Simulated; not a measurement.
## GaP (F-43m): Ga_i (4-fold void), q = +3

Wanted: the geometry of Ga_i (4-fold void) at charge +3 in GaP (F-43m), and the states that it brings. We take a cell of 54 host atoms with 1 Ga put in.

Main program and level: unnamed code; plane-wave PAW DFT, r2SCAN and HSE06; relaxation and single points of a defect supercell at fixed charge in a uniform background.

## 1. Starting point

The cell holds 55 atoms: 28 Ga and 27 P. Cell: a = 11.565 Å, b = 11.565 Å, c = 11.565 Å, α = 60.0°, β = 60.0°, γ = 60.0°. It derives from GaP (space group F-43m). Nearest the centre at fractional (0.750, 0.083, 0.750): Ga55 at 0.00 Å, Ga41 at 2.36 Å, Ga47 at 2.36 Å, Ga5 at 2.36 Å, Ga37 at 2.36 Å, P52 at 2.73 Å, P36 at 2.73 Å, P24 at 2.73 Å. The cell carries charge +3.

Coordinates:

```xyz
55
Lattice="0.0000 8.1774 8.1774 8.1774 0.0000 8.1774 8.1774 8.1774 0.0000" Properties=species:S:1:pos:R:3 pbc="T T T"
Ga    0.0000    0.0000    0.0000
P     4.0887    4.0887    4.0887
Ga    2.7258    2.7258    0.0000
P     6.8145    6.8145    4.0887
Ga    5.4517    5.4517    0.0000
P     9.5404    9.5404    4.0887
Ga    2.7258    0.0000    2.7258
P     6.8145    4.0887    6.8145
Ga    5.4516    2.7258    2.7258
P     9.5403    6.8145    6.8145
Ga    8.1774    5.4517    2.7258
P    12.2662    9.5404    6.8145
Ga    5.4517    0.0000    5.4517
P     9.5404    4.0887    9.5404
Ga    8.1774    2.7258    5.4517
P    12.2662    6.8145    9.5404
Ga   10.9033    5.4517    5.4517
P    14.9920    9.5404    9.5404
Ga    0.0000    2.7258    2.7258
P     4.0887    6.8145    6.8145
Ga    2.7258    5.4516    2.7258
P     6.8145    9.5403    6.8145
Ga    5.4517    8.1774    2.7258
P     9.5404   12.2662    6.8145
Ga    2.7258    2.7258    5.4516
P     6.8145    6.8145    9.5403
Ga    5.4516    5.4516    5.4516
P     9.5403    9.5403    9.5403
Ga    8.1774    8.1774    5.4516
P    12.2662   12.2662    9.5403
Ga    5.4517    2.7258    8.1774
P     9.5404    6.8145   12.2662
Ga    8.1774    5.4516    8.1774
P    12.2662    9.5403   12.2662
Ga   10.9033    8.1774    8.1774
P    14.9920   12.2662   12.2662
Ga    0.0000    5.4517    5.4517
P     4.0887    9.5404    9.5404
Ga    2.7258    8.1774    5.4517
P     6.8145   12.2662    9.5404
Ga    5.4517   10.9033    5.4517
P     9.5404   14.9920    9.5404
Ga    2.7258    5.4517    8.1774
P     6.8145    9.5404   12.2662
Ga    5.4516    8.1774    8.1774
P     9.5403   12.2662   12.2662
Ga    8.1774   10.9033    8.1774
P    12.2662   14.9920   12.2662
Ga    5.4517    5.4517   10.9033
P     9.5404    9.5404   14.9920
Ga    8.1774    8.1774   10.9033
P    12.2662   12.2662   14.9920
Ga   10.9033   10.9033   10.9033
P    14.9920   14.9920   14.9920
Ga    6.8145   12.2662    6.8145
```

The host's dielectric constants go in as inputs: 10.68 for the electrons alone, 12.72 with the ions, computed on the host (DFPT, PBEsol).

The cell's shortest repeat is 11.6 Å.

## 2. Relaxation, r2SCAN

Random displacements of about 0.05 Å break the site symmetry at the start, so that the relaxation can reach a distorted minimum if there is one. Forces are taken on a 2×2×2 shifted mesh. The cell holds 3 electrons fewer than the neutral one, with a uniform background that keeps it neutral on the whole.

Input file qp3.relax/input.yaml:

```yaml
crystal:
  lattice:
    - [0.0, 2.7258125, 2.7258125]
    - [2.7258125, 0.0, 2.7258125]
    - [2.7258125, 2.7258125, 0.0]
  atoms:
    - { symbol: Ga, position: [0.0, 0.0, 0.0] }
    - { symbol: P, position: [0.75, 0.75, 0.75] }
  supercell: [3, 3, 3]
  defects: [{ interstitial: { symbol: Ga, position: [0.75, 0.083333, 0.75] } }]
total_charge: 3
basis:
  ecutwfc: 500
  xc_grid: 2
hamiltonian:
  xc: r2scan
  pseudopotentials: { kind: paw, paw: { folder: soft_1 } }
kpoints:
  mp_grid: { grid: [2, 2, 2], shift: [0.5, 0.5, 0.5] }
scf:
  occupations: { method: fixed }
  max_iter: 80
output:
  forces: true
  charged_corrections:
    epsilon: 10.68
    static_epsilon: 12.72
    defect_position: [0.75, 0.083333, 0.75]
relax:
  f_tol: 0.02
  max_steps: 60
  random_displacement: { amplitude: 0.05, seed: 8986 }
checkpoint:
  write: "../qp3.relax.run"
  compress: false
  write_wavefunctions: true
  write_every: 100000
```

Run with:

```sh
> dft run input.yaml --threads 32 --pin off --max-ram 84787MiB --backend cuda --events-out ev --progress --plain --runs-dir out --max-vram 78GiB
```

Numbers of over 12 decimals in the logs are rounded to 6 here.

The log of the run:

```text
[... repeated set-up lines and file paths are left out, and long positions are rounded to six places ...]
Engine: dft, aarch64-unknown-linux-gnu
Pseudopotentials: kind: paw
Pseudopotential: Ga, paw, valence charge 13, recommended cutoff 500 eV (meta_gga), soft_1/Ga.paw
Pseudopotential: P, paw, valence charge 5, recommended cutoff 500 eV (meta_gga), soft_1/P.paw
Functional definition: r2SCAN
  parameter k0 = 0.174
  parameter k1 = 0.065
  parameter a1 = 4.9479
  exchange = r2scan_x(k0 = k0, k1 = k1, a1 = a1)
  correlation = r2scan_c
[...]
Crystal: 55 atoms, lattice volume = 1093.658 Å³
Basis set: ecut = 500 eV, 27725 PW (Γ), exchange–correlation on 180×180×180 points (8 copies of the dense FFT grid, shifted against one another)
Bands: 303, of which v1, the nominal top of the filled ones, is band 248 counted from 1 (247 counted from 0)
Symmetry: 1 space group operations
k-points: 4 of 8 (time reversal used)
Non-local potential: Ga, projectors of the file, l = 0: 2, l = 1: 2, l = 2: 3, l = 3: 1
Non-local potential: P, projectors of the file, l = 0: 2, l = 1: 2, l = 2: 1
PAW form: soft (Blöchl's): semilocal exchange-correlation on the pseudo side does not see the compensation charge
PAW frozen core: Ga, regenerated for the run's functional (the file was generated under x = pbe(κ = 0.804, μ = 0.219515), c = pbe(β = 0.066725))
PAW frozen core: P, regenerated for the run's functional (the file was generated under x = pbe(κ = 0.804, μ = 0.219515), c = pbe(β = 0.066725))
PAW one-centre angular grid: Ga, 590 points (default); XC on 160 Gauss nodes
PAW one-centre angular grid: P, 302 points (default); XC on 160 Gauss nodes
Initial density: superposition of atomic densities (chi_scale 0.1, normalization cell, long waves kept (reshape's long-wave potential 0.06 eV rms))
Initial wavefunctions: pseudopotential atomic-orbital guess
[...]
Functional: x = r2scan, c = r2scan; τ floored in thin density (d = 2e-4 eV/Å³)
SCF iter   1: F=—  HF=-126674.607013 eV  |Δ(HF+E_count)|=         —  Δρ=6.34e-2  dr2=2.40e1  dr2_τ=3.81e-1  Hψ=3660
preconditioner: auto → Resta (q_TF=auto, 2.391 Å⁻¹)  ε∞=3.7  [insulator: Δε(μ)=0.031 eV  Ē_g=15.229 eV  n_scr=258 (ndim 8)  ℏωp=25.0 eV  f_vac=0.000  ε∞_Penn≈3.7]
SCF iter   2: F=—  HF=-126671.290821 eV  |Δ(HF+E_count)|=    3.32e0  Δρ=3.10e-2  dr2=6.87e0  dr2_τ=3.77e-2  Hψ=2335
[...]
SCF iter   9: F=-126670.642796 eV  HF=-126670.642796 eV  |Δ(HF+E_count)|=   2.61e-6  Δρ=1.05e-5  dr2=9.47e-7  dr2_τ=1.83e-8  Hψ=4406
SCF 1 converged in 9 iterations: F = -126670.642796 eV  dr2 = 9.47e-7
  greatest PAW one-centre occupation: 0.994 electrons in one spin orbital (limit 2), on the Ga atom at site 54 (counted from 0), in its partial waves of l = 2
relax step   1: F+E_penalty+E_count = -126670.64279640 eV  Δ(F+E_penalty+E_count) = +0.000e0 eV  max|allowed force component| = 2.349e0 eV/Å  Δτ_max = 0.0000 Å  (9 SCF iters, dr2 threshold 1.00e-5 eV, accepted)
[... the SCF cycles and remarks between the steps are left out from here to the last step ...]
relax step   2: F+E_penalty+E_count = -126672.47677898 eV  Δ(F+E_penalty+E_count) = -1.834e0 eV  max|allowed force component| = 8.691e-1 eV/Å  Δτ_max = 0.1427 Å  (6 SCF iters, dr2 threshold 1.00e-4 eV, accepted)
relax step   3: F+E_penalty+E_count = -126672.68994249 eV  Δ(F+E_penalty+E_count) = -2.132e-1 eV  max|allowed force component| = 1.099e-1 eV/Å  Δτ_max = 0.1055 Å  (7 SCF iters, dr2 threshold 4.72e-5 eV, accepted)
relax step   4: F+E_penalty+E_count = -126672.70063018 eV  Δ(F+E_penalty+E_count) = -1.069e-2 eV  max|allowed force component| = 1.132e-1 eV/Å  Δτ_max = 0.0896 Å  (8 SCF iters, dr2 threshold 7.55e-7 eV, accepted)
relax step   5: F+E_penalty+E_count = -126672.70977525 eV  Δ(F+E_penalty+E_count) = -9.145e-3 eV  max|allowed force component| = 6.654e-2 eV/Å  Δτ_max = 0.0275 Å  (7 SCF iters, dr2 threshold 8.01e-7 eV, accepted)
relax step   6: F+E_penalty+E_count = -126672.71256581 eV  Δ(F+E_penalty+E_count) = -2.791e-3 eV  max|allowed force component| = 5.950e-2 eV/Å  Δτ_max = 0.0485 Å  (7 SCF iters, dr2 threshold 1.53e-6 eV, accepted)
relax step   7: F+E_penalty+E_count = -126672.70177100 eV  Δ(F+E_penalty+E_count) = +1.079e-2 eV  max|allowed force component| = 2.301e-1 eV/Å  Δτ_max = 0.1775 Å  (8 SCF iters, dr2 threshold 1.22e-6 eV, rejected (line search))
relax step   8: F+E_penalty+E_count = -126672.71573646 eV  Δ(F+E_penalty+E_count) = -3.171e-3 eV  max|allowed force component| = 3.681e-2 eV/Å  Δτ_max = 0.0623 Å  (9 SCF iters, accepted)
relax step   9: F+E_penalty+E_count = -126672.71808219 eV  Δ(F+E_penalty+E_count) = -2.346e-3 eV  max|allowed force component| = 2.440e-2 eV/Å  Δτ_max = 0.0541 Å  (7 SCF iters, dr2 threshold 5.19e-7 eV, accepted)
[...]
SCF iter   1: F=—  HF=-126672.710157 eV  |Δ(HF+E_count)|=         —  Δρ=1.07e-3  dr2=5.11e-3  dr2_τ=3.94e-3  Hψ=2772
[...]
SCF iter   7: F=-126672.718458 eV  HF=-126672.718458 eV  |Δ(HF+E_count)|=   8.57e-8  Δρ=1.61e-6  dr2=2.37e-8  dr2_τ=6.90e-10  Hψ=4524
SCF 10 converged in 7 iterations: F = -126672.718458 eV  dr2 = 2.37e-8
relax step  10: F+E_penalty+E_count = -126672.71845835 eV  Δ(F+E_penalty+E_count) = -3.762e-4 eV  max|allowed force component| = 9.401e-3 eV/Å  Δτ_max = 0.0179 Å  (7 SCF iters, accepted)
[...]
NSCF: frozen V_eff on 4 k-points
the band table was solved once a step of the walk had ended and its energy, with any forces and stress, was formed, with the checks that follow a solve (5942 applications of the Hamiltonian). They found nothing against the state; [...]
[...]
iter 1 solved again at ethr=4.92e-12 eV; its pass at ethr=3.10e-3 eV (dr2=2.44e-8 eV) is discarded
SCF iter   1: F=—  HF=-126672.718458 eV  |Δ(HF+E_count)|=         —  Δρ=1.61e-6  dr2=2.37e-8  dr2_τ=6.90e-10  Hψ=4364
[...]
SCF iter   2: F=-126672.718458 eV  HF=-126672.718458 eV  |Δ(HF+E_count)|=   2.56e-8  Δρ=1.05e-6  dr2=9.70e-9  dr2_τ=1.35e-10  Hψ=3212
SCF 11 converged in 2 iterations: F = -126672.718458 eV  dr2 = 9.70e-9
[...]
NSCF: frozen V_eff on 4 k-points
the band table was solved once a step of the walk had ended and its energy, with any forces and stress, was formed, with the checks that follow a solve (4329 applications of the Hamiltonian). They found nothing against the state; [...]
SCF converged after 2 iterations
Free energy (F): -126672.718458 eV
Harris-Foulkes:  -126672.718458 eV  (|F-HF|=1.38e-8)
Internal energy: -126672.718458 eV  (E = F + TS)
E sigma→0 (E₀):  -126672.718458 eV
Fermi energy:    6.943761 eV
--- Per-component energies (eV) ---
  E_band       = -1830.580728
  E_kinetic    = 4940.702657
  E_local      = -46902.631274  (includes V_loc(G=0)·N_el)
  E_nonlocal   = -1691.042106
  E_hartree    = 28523.776054
  E_xc         = -3424.400162
  E_vxc        = -3343.228107  (∫ρ·V_xc dr)
  E_paw        = -71475.624818  (= ΣΔE_a)
  E_vpaw       = -12042.126012  (= ΣTr[D̂ρ^β])
  E_aug_tail   = 0.000888  (compensation charges beyond the density's cutoff)
  E_vtau       = 160.191114  (kinetic-family band-sum trace: ∫τ·v_τ [+ j·A + Jᵃ·Aᵃ] dr)
  E_ewald      = -36622.761128
  E_core_change = -20.738570  (= ΣΔE_core)
  E_smearing   = -0.000000  (= −TS)
  E_closure    = 0.000000  (closes the sum)
  E_deformation_potential = 41.211032  (in the stress; not in F)
  Σ components = -126672.718458   (vs F -126672.718458, Δ=0.00e0)
--- Forces (eV/Å), atoms counted from 1 ---
  atom   1  Ga    -0.00227944     0.00088854    -0.00183409
  atom   2  P      0.00164824    -0.00212301     0.00451329
  [... 2 atoms left out ...]
  atom   5  Ga    -0.00166853     0.00080688    -0.00618365
  [... 1 atom left out ...]
  [... 49 more lines of this table ...]
  max |Σ_I F_I| component: 4.61e-4 eV/Å
--- Charged-cell corrections in eV (Makov–Payne, q = +3.000 e, ε = 12.720) ---
  F (periodic)     = -126672.718458  (uncorrected; the corrections below are reported, never added to it)
  E_corr1          = +1.428092  (monopole, q²α_M/2εL)
  F Makov-Payne    = -126671.290366  (F + E_corr1; no measured alignment; for a localised charge, not one spread in a band: unchecked)
  no potential alignment in this run, which stands beside a crystal: run the host's input off dft write-host-input, and read the two finished runs by dft place-levels (neither reads a slab, a wire or a sheet, whose cell leaves a vacuum)
--- Band table (eV) ---
  k-point 0: bands = ["-9.2919", "-9.2882", "-9.2854", "-9.2450", "-9.2434", "-8.4659", "-8.3936", "-8.3911", "-8.3883", "-8.3432", [... rest cut ...]
  k-point 1: bands = ["-9.2920", "-9.2882", "-9.2854", "-9.2450", "-9.2434", "-8.4653", "-8.3936", "-8.3904", "-8.3880", "-8.3432", [... rest cut ...]
--- Relaxed structure (10 steps of the walk, 9 accepted, 0 SCFs on fresh bases) ---
  F+E_penalty+E_count = -126672.71845835 eV   max|allowed force component| = 9.401e-3 eV/Å
  atoms:
    - { symbol: Ga, position: [0.002362, -0.000468, 0.002259] }
    - { symbol: P, position: [0.249856, 0.251034, 0.249839] }
    [... 2 atoms left out ...]
    - { symbol: Ga, position: [0.014475, -0.011240, 0.666095] }
    [... 1 atom left out ...]
  [... 49 more lines of this table ...]
```

It took 14 s on 1 × NVIDIA GB200 with 32 threads of Arm Neoverse V2, shared host; peak memory 3.1 GiB; 55 s of CPU time.

Step by step:

```tsv
step	energy less that of the first step (eV)	largest force component (eV/Å)
1	0.0000	2.3489
2	-1.8340	0.8691
3	-2.0471	0.1099
4	-2.0578	0.1132
5	-2.0670	0.0665
6	-2.0698	0.0595
7	-2.0590	0.2301
8	-2.0729	0.0368
9	-2.0753	0.0244
10	-2.0757	0.0094
```

Relaxation step 7 was tried and not accepted.

The atoms that moved most (Å, from the sites as typed, ahead of the random displacement):

```tsv
atom	dx	dy	dz	length
Ga47	0.208	-0.204	0.209	0.358
P28	0.139	-0.150	0.138	0.247
Ga55	0.111	-0.144	0.103	0.209
Ga41	-0.129	-0.047	-0.126	0.186
Ga37	0.029	0.118	-0.097	0.156
Ga5	-0.096	0.115	0.026	0.152
P34	-0.042	-0.074	-0.042	0.094
Ga13	-0.040	0.042	-0.041	0.071
```

The largest force component ends at 0.0094 eV/Å, within the tolerance of 0.02 eV/Å. The energy fell by 2.08 eV, counted from the randomly displaced start.

Neighbours of Ga55 at the end:

```tsv
atom	distance (Å)
Ga47	2.513
P22	2.564
Ga41	2.590
Ga37	2.593
Ga5	2.597
P24	2.599
P40	2.604
P36	2.860
P52	2.869
```

## 3. Single point on the relaxed structure

This run also reports how far each state near the gap is spread.

Input file qp3.semi/input.yaml:

```yaml
crystal:
  checkpoint: "../qp3.relax.run"
  host: checkpoint
total_charge: 3
basis:
  ecutwfc: 500
  xc_grid: 2
hamiltonian:
  xc: r2scan
  pseudopotentials: { kind: paw, paw: { folder: soft_1 } }
kpoints:
  mp_grid: { grid: [2, 2, 2], shift: [0.5, 0.5, 0.5] }
scf:
  occupations: { method: fixed }
  max_iter: 80
output:
  forces: true
  charged_corrections:
    epsilon: 10.68
    static_epsilon: 12.72
    defect_position: [0.75, 0.083333, 0.75]
  eigenvalues: true
  eigenstates: { localisation: true }
checkpoint:
  read: "../qp3.relax.run"
  write: "../qp3.semi.run"
  compress: false
  write_wavefunctions: false
  write_every: 100000
```

The log of the run:

```text
[...]
crystal.checkpoint: the structure is that of <dir>, a `relax` run, at its step 10: its result, under r2scan at a charge of 3 e; 55 atoms read, 0 with a starting moment; crystal.structure_sha256 for this input is
[...]
device memory: the entry about to start is reckoned to put 14.8 GiB on a device that reports 149.5 GiB free (of which the cap on the GPU budget leaves the run 78.0 GiB)
GPU FFT provider: cuFFT
GPU libraries: cuBLAS 13.8.1, cuFFT 12.4.0, cuSOLVER 12.3.2
GPU matrix products: emulated (plane waves: as basis.precision tells), large ones in fixed point in workspaces of 1.00 GiB
Crystal: 55 atoms, lattice volume = 1093.658 Å³
Basis set: ecut = 500 eV, 27725 PW (Γ), exchange–correlation on 180×180×180 points (8 copies of the dense FFT grid, shifted against one another)
Bands: 303, of which v1, the nominal top of the filled ones, is band 248 counted from 1 (247 counted from 0)
Symmetry: 1 space group operations
[...]
k-points: 4 of 8 (time reversal used)
[...]
Stability of the state it starts from, as read at its close in the unpolarized treatment: not read negative (Ritz values of 1 − χ₀K, real part plus size of imaginary part, from 0.97 to 1.2, by its mixing steps under no symmetry)
[...]
GPU buffer pool allocated for 729000 grid points (all kernels)
GPU transforms: local potential and band sums: pruned to the plane-wave sphere, on 90×90×90
[...]
SCF iter   1: F=—  HF=-126672.718458 eV  |Δ(HF+E_count)|=         —  Δρ=1.05e-6  dr2=9.69e-9  dr2_τ=1.35e-10  Hψ=2989
[...]
SCF iter   2: F=-126672.718458 eV  HF=-126672.718458 eV  |Δ(HF+E_count)|=   9.92e-9  Δρ=7.20e-7  dr2=4.28e-9  dr2_τ=5.11e-11  Hψ=2988
SCF 1 converged in 2 iterations: F = -126672.718458 eV  dr2 = 4.28e-9
[...]
SCF converged after 2 iterations
Free energy (F): -126672.718458 eV
[...]
Internal energy: -126672.718458 eV  (E = F + TS)
E sigma→0 (E₀):  -126672.718458 eV
Fermi energy:    6.943761 eV
[...]
--- Forces (eV/Å), atoms counted from 1 ---
  atom   1  Ga    -0.00228035     0.00088756    -0.00183427
  atom   2  P      0.00164766    -0.00212241     0.00451497
  [... 2 atoms left out ...]
  atom   5  Ga    -0.00166646     0.00079729    -0.00619415
  [... 1 atom left out ...]
  [... 49 more lines of this table ...]
  max |Σ_I F_I| component: 4.49e-4 eV/Å
--- Charged-cell corrections in eV (Makov–Payne, q = +3.000 e, ε = 10.680 of the electrons, 12.720 with the ions) ---
[...]
E_corr1          = +1.700874  (monopole, q²α_M/2εL)
  F Makov-Payne    = n/a  (the rows are of the electrons' constant alone; dft place-levels tells what screens the charge)
[...]
--- Band table (eV) ---
[...]
```

Elapsed: 3.7 s, on 1 × NVIDIA GB200 with 32 threads; peak memory 2 GiB.

(Part 1 of 2 ends here.)

[Logs are printed without paths, hosts, clocks, repeated set-up lines and the standing remarks that a program may print on its own settings, such as how far it seeks lower states.]

[Hosts, paths, dates, database ids (printed as entryN), source tags and the programs' standing remarks are cut or masked in the printed files.]

[A defect's name tells the site on which it was built; relaxed atoms can leave that site.]

[For some hosts the program warned that the k-mesh of the response run may be too coarse for force constants and the static dielectric constant; such warnings are not shown here.]
